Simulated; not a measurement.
# SrFeO3: which magnetic order is lowest

A self-consistent run ends on one state, which hangs on the start. Several orders of SrFeO3 are therefore started and their energies compared.

Calculated with an electronic-structure code; PBEsol with U = 4.5 eV on Fe d; plane-wave spin-polarised DFT, collinear, default PAW files, self-consistent single point.

The experiments to compare with:

“Neutron diffraction study of spin and charge ordering in SrFeO(3-delta)” (2012, arxiv:1207.0921) reports for SrFeO3, cubic perovskite, by single-crystal neutron diffraction (floating-zone crystal annealed at 5 kbar oxygen, 2 K): moment (ordered Fe4+ moment in helical phase I) 2.96 ± 0.012 μB.

Report form: the programs' logs are mostly left out.

## Step 1: The starting structure

The structure is cubic, space group Pm-3m (No. 221). Conventional cell: a = 3.829 Å, b = 3.829 Å, c = 3.829 Å, α = 90.00°, β = 90.00°, γ = 90.00°. Sr has 12 O at 2.71 Å nearest. Fe has 6 O at 1.91 Å nearest. Nearest to O lie 2 Fe at 1.91 Å and 4 Sr at 2.71 Å. Farther neighbours and most contacts between anions are not listed.

As a file:

```cif
data_structure
_symmetry_space_group_name_H-M 'Pm-3m'
_symmetry_Int_Tables_number 221
_cell_length_a 3.8288
_cell_length_b 3.8288
_cell_length_c 3.8288
_cell_angle_alpha 90.000
_cell_angle_beta 90.000
_cell_angle_gamma 90.000
_cell_volume 56.13
loop_
_atom_site_label
_atom_site_type_symbol
_atom_site_symmetry_multiplicity
_atom_site_Wyckoff_symbol
_atom_site_fract_x
_atom_site_fract_y
_atom_site_fract_z
_atom_site_occupancy
Sr1 Sr 1 a 0.00000 0.00000 0.00000 1
Fe1 Fe 1 b 0.50000 0.50000 0.50000 1
O1 O 3 c 0.00000 0.50000 0.50000 1
```

## Step 2: Run 1 (ferro +)

A self-consistent run from these starting moments shows which magnetic state they lead to.

All moments start parallel, the simplest order.

input.yaml

```yaml
crystal:
  lattice:
    - [3.8288137933, 0.0, 0.0]
    - [0.0, 3.8288137933, 0.0]
    - [0.0, 0.0, 3.8288137933]
  atoms:
    - { symbol: Sr, position: [0.0, 0.0, 0.0] }
    - { symbol: Fe, position: [0.5, 0.5, 0.5], spin: 4.0 }
    - { symbol: O, position: [0.0, 0.5, 0.5] }
    - { symbol: O, position: [0.5, 0.0, 0.5] }
    - { symbol: O, position: [0.5, 0.5, 0.0] }
magnetization:
  spin_polarized: true
kpoints:
  mp_grid: { grid: [8, 8, 8] }
hamiltonian:
  xc: pbesol
  hubbard:
    sites: [{ species: Fe, l: d, u_eff: 4.5 }]
    projectors: ortho-atomic
scf:
  occupations: { method: fermi_dirac, width: 0.02 }
checkpoint:
  write: ground.run
  compress: false
  write_wavefunctions: false
  write_every: 100000
```

Started as:

```bash
> dft run input.yaml --threads 4 --pin off --max-ram 15360MiB --backend cpu --events-out ev --progress --plain --runs-dir out
```

Run time: 42 s. Hardware: 4 threads of Arm Neoverse V1, shared host; peak memory 0.87 GiB.

Site moment by atom:

```csv
atom,site moment (μB)
Sr1,0.01
Fe2,3.39
O3,0.07
O4,0.07
O5,0.07
```

The run ends ferromagnetic, with moments up to 3.39 μB.

## Step 3: Start 2: antiferro q=(1/2,1/2,1/2) +−

Wavevectors q are in fractions of the reciprocal vectors of the first cell as typed.

Opposed moments come next; the k mesh has the same density, so that energies compare.

The shells start from the occupation matrices of the lowest run so far, in the hope that the orders share one orbital state.

The cell is doubled to 10 atoms to hold this order.

input.yaml

```yaml
crystal:
  lattice:
    - [7.6576275866, 0.0, 0.0]
    - [3.8288137933, 3.8288137933, 0.0]
    - [3.8288137933, 0.0, 3.8288137933]
  atoms:
    - { symbol: Sr, position: [0.0, 0.0, 0.0] }
    - { symbol: Sr, position: [0.5, 0.0, 0.0] }
    - { symbol: Fe, position: [0.75, 0.5, 0.5], spin: 4.0 }
    - { symbol: Fe, position: [0.25, 0.5, 0.5], spin: -4.0 }
    - { symbol: O, position: [0.5, 0.5, 0.5] }
    - { symbol: O, position: [0.0, 0.5, 0.5] }
    - { symbol: O, position: [0.0, 0.0, 0.5] }
    - { symbol: O, position: [0.5, 0.0, 0.5] }
    - { symbol: O, position: [0.0, 0.5, 0.0] }
    - { symbol: O, position: [0.5, 0.5, 0.0] }
magnetization:
  spin_polarized: true
kpoints:
  mp_grid: { grid: [4, 8, 8] }
hamiltonian:
  xc: pbesol
  hubbard:
    occupation_matrices:
      a1_more:
        matrix:
          - [0.8918, 0.0, 0.0, 0.0, 0.0]
          - [0.0, 0.9976, 0.0, 0.0, 0.0]
          - [0.0, 0.0, 0.9976, 0.0, 0.0]
          - [0.0, 0.0, 0.0, 0.8918, 0.0]
          - [0.0, 0.0, 0.0, 0.0, 0.9976]
      a1_less:
        matrix:
          - [0.3467, 0.0, 0.0, 0.0, 0.0]
          - [0.0, 0.1916, 0.0, 0.0, 0.0]
          - [0.0, 0.0, 0.1916, 0.0, 0.0]
          - [0.0, 0.0, 0.0, 0.3467, 0.0]
          - [0.0, 0.0, 0.0, 0.0, 0.1916]
    sites:
      - { site: 2, l: d, u_eff: 4.5, starting_ns: [{ spin: up, occupation_matrix: a1_more }, { spin: down, occupation_matrix: a1_less }] }
      - { site: 3, l: d, u_eff: 4.5, starting_ns: [{ spin: up, occupation_matrix: a1_less }, { spin: down, occupation_matrix: a1_more }] }
    projectors: ortho-atomic
scf:
  occupations: { method: fermi_dirac, width: 0.02 }
  lower_state_search: "off"
checkpoint:
  write: ground.run
  compress: false
  write_wavefunctions: false
  write_every: 100000
```

The job ended after 5.6 s (4 threads; peak memory 0.65 GiB; 20 s of CPU time).

Site moment by atom:

| atom | site moment (μB) |
| --- | --- |
| Sr1 | 0.00 |
| Sr2 | 0.00 |
| Fe3 | 3.23 |
| Fe4 | -3.23 |
| O5 | 0.00 |
| O6 | 0.00 |
| O7 | 0.00 |
| O8 | 0.00 |
| O9 | 0.00 |
| O10 | 0.00 |

The run ends antiferromagnetic, with moments up to 3.23 μB, 66.0 meV an atom above the first run in free energy.

## Step 4: Order 3, typed as antiferro q=(0,1/2,1/2) +−

The density is converged from the given moments; the state reached depends on that start.

To compare like with like, the orbital state of the lowest run so far is carried over.

The cell is doubled to 10 atoms to hold this order.

This run holds the same structure in another cell (a 7.658 → 3.829 Å, b 5.415 → 7.658 Å, α 60.0 → 45.0°, β 45.0 → 90.0°, γ 45.0 → 90.0°).

input.yaml, the sections that differ from step 3:

```yaml
crystal:
  lattice:
    - [3.8288137933, 0.0, 0.0]
    - [0.0, 7.6576275866, 0.0]
    - [0.0, 3.8288137933, 3.8288137933]
  atoms:
    - { symbol: Sr, position: [0.0, 0.0, 0.0] }
    - { symbol: Sr, position: [0.0, 0.5, 0.0] }
    - { symbol: Fe, position: [0.5, 0.0, 0.5], spin: 4.0 }
    - { symbol: Fe, position: [0.5, 0.5, 0.5], spin: -4.0 }
    - { symbol: O, position: [0.0, 0.0, 0.5] }
    - { symbol: O, position: [0.0, 0.5, 0.5] }
    - { symbol: O, position: [0.5, 0.75, 0.5] }
    - { symbol: O, position: [0.5, 0.25, 0.5] }
    - { symbol: O, position: [0.5, 0.25, 0.0] }
    - { symbol: O, position: [0.5, 0.75, 0.0] }
kpoints:
  mp_grid: { grid: [8, 4, 8] }
# magnetization, hamiltonian, scf, checkpoint: as in step 3
```

Run time: 9.6 s. Hardware: 4 threads; peak memory 0.78 GiB.

Site moment by atom:

```
atom  site moment (μB)
 Sr1              0.00
 Sr2              0.00
 Fe3              3.28
 Fe4             -3.28
  O5              0.04
  O6             -0.04
  O7              0.00
  O8              0.00
  O9              0.00
 O10              0.00
```

The run ends antiferromagnetic, with moments up to 3.28 μB, 34.1 meV an atom above the first run in free energy.

## Step 5: Start 4: antiferro q=(0,0,1/2) +−

The shells start from the occupation matrices of the lowest run so far, in the hope that the orders share one orbital state.

The cell is doubled to 10 atoms to hold this order.

This run holds the same structure in another cell (b 7.658 → 3.829 Å, c 5.415 → 7.658 Å, α 45.0 → 90.0°).

input.yaml, the sections that differ from step 4:

```yaml
crystal:
  lattice:
    - [3.8288137933, 0.0, 0.0]
    - [0.0, 3.8288137933, 0.0]
    - [0.0, 0.0, 7.6576275866]
  atoms:
    - { symbol: Sr, position: [0.0, 0.0, 0.0] }
    - { symbol: Sr, position: [0.0, 0.0, 0.5] }
    - { symbol: Fe, position: [0.5, 0.5, 0.25], spin: 4.0 }
    - { symbol: Fe, position: [0.5, 0.5, 0.75], spin: -4.0 }
    - { symbol: O, position: [0.0, 0.5, 0.25] }
    - { symbol: O, position: [0.0, 0.5, 0.75] }
    - { symbol: O, position: [0.5, 0.0, 0.25] }
    - { symbol: O, position: [0.5, 0.0, 0.75] }
    - { symbol: O, position: [0.5, 0.5, 0.0] }
    - { symbol: O, position: [0.5, 0.5, 0.5] }
kpoints:
  mp_grid: { grid: [8, 8, 4] }
# magnetization, hamiltonian, scf, checkpoint: as in step 4
```

Run time: 8.6 s. Hardware: 4 threads; peak memory 0.77 GiB.

The run ends antiferromagnetic, with moments up to 3.33 μB, 15.9 meV an atom above the first run in free energy.

## Step 6: Energies of the orders

Lowest of the starts tried; no proof of the ground state. Ranking, by row:

```csv
typed order,final state,order kept,energy over the lowest (meV an atom),energy (meV a magnetic atom),largest moment (μB),net moment (μB a cell),atoms
ferro +,ferromagnetic,yes,0,0,3.389,4,5
"antiferro q=(0,0,1/2) +-",antiferromagnetic,yes,15.94,79.72,3.327,0,10
"antiferro q=(0,1/2,1/2) +-",antiferromagnetic,yes,34.12,170.6,3.283,0,10
"antiferro q=(1/2,1/2,1/2) +-",antiferromagnetic,yes,65.97,329.9,3.234,0,10
```

## Step 7: Check by the couplings

Couplings from a run on the lowest state (constrained moments), for some of the shells:

```
 pair  distance (Å)  mean J (meV)  range within the shell (meV)
Fe–Fe          3.83          20.6                             0
Fe–Fe          5.41         -1.90                             0
Fe–Fe          6.63        0.0999                             0
Fe–Fe          7.66          2.86                             0
Fe–Fe          8.56        -0.239                             0
Fe–Fe          9.38        0.0179                             0
```

With E = −Σ J e·e over ordered pairs, summed pair by pair out to 10.83 Å, the orders cost (meV a magnetic atom):

```csv
typed order,self-consistent,from the couplings
ferro +,0.0,0.0
"antiferro q=(0,0,1/2) +-",79.7,50.2
"antiferro q=(0,1/2,1/2) +-",170.6,127.1
"antiferro q=(1/2,1/2,1/2) +-",329.9,236.9
```

## Step 8: Summary of results

```json
{"lowest state found": "ferromagnetic (typed ferro +)", "largest site moment in that state": "3.39 μB", "net moment a cell in that state": "4 μB", "next state": "antiferromagnetic, 79.7 meV a magnetic atom higher"}
```

In words: Of the runs that finished, the ferromagnetic state from the start «ferro +» lies lowest, with moments up to 3.39 μB, 80 meV a magnetic atom below the next, an antiferromagnetic state. The moments on Fe change by no more than 5 % between the orders, so they keep their size. The couplings rank the orders as the self-consistent runs do; the largest miss is 92.9 meV, on an order at 330 meV.

**Limits.** Only free energies at a smearing of 0.02 eV are compared; with states at the Fermi level the differences shift at zero width. Only the starts of this study were tried, which is no proof of the ground state: further patterns and wavevectors are not in the ranking. Computed site moments are spin alone, inside a sphere; measured ones hold the orbital part as well. The cell is a computed entry of a database, at its computed volume; whether it is the phase that this substance takes at low temperature was not checked, so the results belong to this structure alone.

Comparison with the measured values:

| quantity | measured | PBEsol with U = 4.5 eV on Fe d |
| --- | --- | --- |
| moment (Fe) (μB) | 2.96 | 3.39 (+14.5 %) |

Measured values from arxiv:1207.0921 (2012).

**Verdict.** The moment is off by +14.5 %. No cell relaxation is part of this session.

[Logs and program files are shortened in this print: banners, set-up blocks, solver, clock and traceback lines can be left out without a mark of their own.]

[Logs are printed without paths, hosts, clocks, repeated set-up lines and the standing remarks that a program may print on its own settings, such as how far it seeks lower states.]

[Hosts, paths, dates, database ids (printed as entryN), source tags and the programs' standing remarks are cut or masked in the printed files.]

[Where a cell is said to come from a database of computed structures, the database is the Materials Project.]
